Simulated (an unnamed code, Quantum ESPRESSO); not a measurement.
# Ho (P6_3/mmc): faulty phonon inputs

Aim: a sound run on Ho (P6_3/mmc), then inputs with one fault each.

Program: Quantum ESPRESSO 7.5. Level of theory: DFT PBE, scalar-relativistic, plane waves, PseudoDojo norm-conserving, 4f in core pseudopotentials. Results are calculated unless marked as measured.

Most raw output is cut from this account.

## 1. The starting structure

Symmetry: P6_3/mmc, No. 194, hexagonal system. Conventional cell: a = 3.566 Å, b = 3.566 Å, c = 5.560 Å, α = 90.00°, β = 90.00°, γ = 120.00°. Nearest to Ho lie 12 Ho at 3.46 to 3.57 Å.

As a file:

```cif
data_structure
_symmetry_space_group_name_H-M 'P 1'
_symmetry_Int_Tables_number 1
_cell_length_a 3.5659
_cell_length_b 3.5659
_cell_length_c 5.5600
_cell_angle_alpha 90.000
_cell_angle_beta 90.000
_cell_angle_gamma 120.000
_cell_volume 61.23
loop_
_atom_site_label
_atom_site_type_symbol
_atom_site_fract_x
_atom_site_fract_y
_atom_site_fract_z
_atom_site_occupancy
Ho1 Ho 0.33333 0.66667 0.25000 1
Ho2 Ho 0.66667 0.33333 0.75000 1
```

## 2. Ground state

Perturbation theory inherits every error of the wavefunctions, so the threshold is set near the limit of the arithmetic. Occupations are smeared.

File scf.in:

```
&CONTROL
  calculation = 'scf'
  prefix      = 'x'
  outdir      = './tmp'
  pseudo_dir  = './pseudo'
  tprnfor     = .true.
  tstress     = .true.
/
&SYSTEM
  ibrav       = 4
  celldm(1)   = 6.73851448
  celldm(3)   = 1.55923463
  nat         = 2
  ntyp        = 1
  ecutwfc     = 42.0
  occupations = 'smearing'
  smearing    = 'mv'
  degauss     = 0.02
/
&ELECTRONS
  conv_thr         = 1.0d-12
  mixing_beta      = 0.7
  electron_maxstep = 100
/
ATOMIC_SPECIES
 Ho    164.9303  Ho.upf
ATOMIC_POSITIONS crystal
 Ho     0.333333333   0.666666667   0.250000000
 Ho     0.666666667   0.333333333   0.750000000
K_POINTS automatic
 12 12 6 0 0 0
```

The run is started by

```sh
$ OMP_NUM_THREADS=1 mpirun -n 4 pw.x -nk 4 -in scf.in > scf.out
```

The job ended after 8.4 s (4 MPI ranks of Arm Neoverse V2, shared host).

Numbers from this step:

```
volume per atom   : 30.61 Å³
pressure          : -0.07433 GPa
gap on the k-mesh : 0 eV
```

The cell stands at -0.074 GPa, close enough for phonons.

## 3. Linear response at Γ

At q = 0 one unit cell holds all displacements; symmetry groups them into irreducible representations that are solved one by one. With smeared occupations no response to a homogeneous field can be asked.

File ph.in:

```
phonons
&INPUTPH
  prefix       = 'x'
  outdir       = './tmp'
  fildyn       = 'g.dyn'
  tr2_ph       = 1.0d-18
  alpha_mix(1) = 0.4
  nmix_ph      = 8
/
0.000000000 0.000000000 0.000000000
```

The run is started by

```sh
$ OMP_NUM_THREADS=1 mpirun -n 4 ph.x -nk 4 -in ph.in > ph.out
```

Elapsed: 1.9 min, on 4 MPI ranks.

Numbers from this step:

```yaml
largest_acoustic_frequency_at_the_zone_centre_before_the_sum_rule: 0.32 cm⁻¹
highest_optical_zone_centre_mode_no_lo_to_term: 116.4 cm⁻¹
lowest_optical_zone_centre_mode: 67.76 cm⁻¹
```

The acoustic modes at Γ come out as far as 0.3 cm⁻¹ from zero, where they should vanish, a small numerical error.

## 4. Ground state: a cutoff typed in eV

scf.in: that of step 2 with these lines changed.

```diff
@@ -14,3 +14,3 @@
   ntyp        = 1
-  ecutwfc     = 42.0
+  ecutwfc     = 571
   occupations = 'smearing'
@@ -20,5 +20,5 @@
 &ELECTRONS
-  conv_thr         = 1.0d-12
+  conv_thr         = 1.0d-10
   mixing_beta      = 0.7
-  electron_maxstep = 100
+  electron_maxstep = 60
 /
```

The run is started by

```sh
$ OMP_NUM_THREADS=1 mpirun -n 4 pw.x -nk 4 -in scf.in > scf.out
```

The job ended after 90 s (4 MPI ranks).

The run was cut off at its time limit.

The fault: a cutoff typed in eV.

pw.x reads Rydberg, so the basis is 13.6 times higher in energy and about 50 times larger than meant.

## 5. Zone-centre response: no wavevector line

It starts from a fresh copy of the ground state of step 2.

File ph.in:

```
phonons
&INPUTPH
  prefix       = 'x'
  outdir       = './tmp'
  fildyn       = 'b.dyn'
  tr2_ph       = 1.0d-18
  alpha_mix(1) = 0.4
  nmix_ph      = 8
/
```

The run is started by

```sh
$ OMP_NUM_THREADS=1 mpirun -n 4 ph.x -nk 4 -in ph.in > ph.out
```

Elapsed: 0.5 s, on 4 MPI ranks.

The program refused the input: “Error in routine phq_readin (1): reading xq”.

The fault: no wavevector line.

Without ldisp the wavevector has to follow the namelist.

## 6. Summary of results

```yaml
a_cutoff_typed_in_ev_pw_x: cut off at the time limit
no_wavevector_line_ph_x: refused: Error in routine phq_readin (1): reading xq
```

**Reading.** An error message ends the chain for no wavevector line. With a cutoff typed in eV the run met its time limit without a result.

[Host names and launcher messages were left out of these logs when they were recorded.]

[Logs are printed without paths, hosts, clocks, repeated set-up lines and the standing remarks that a program may print on its own settings, such as how far it seeks lower states.]

[Hosts, paths, dates, database ids (printed as entryN), source tags and the programs' standing remarks are cut or masked in the printed files.]
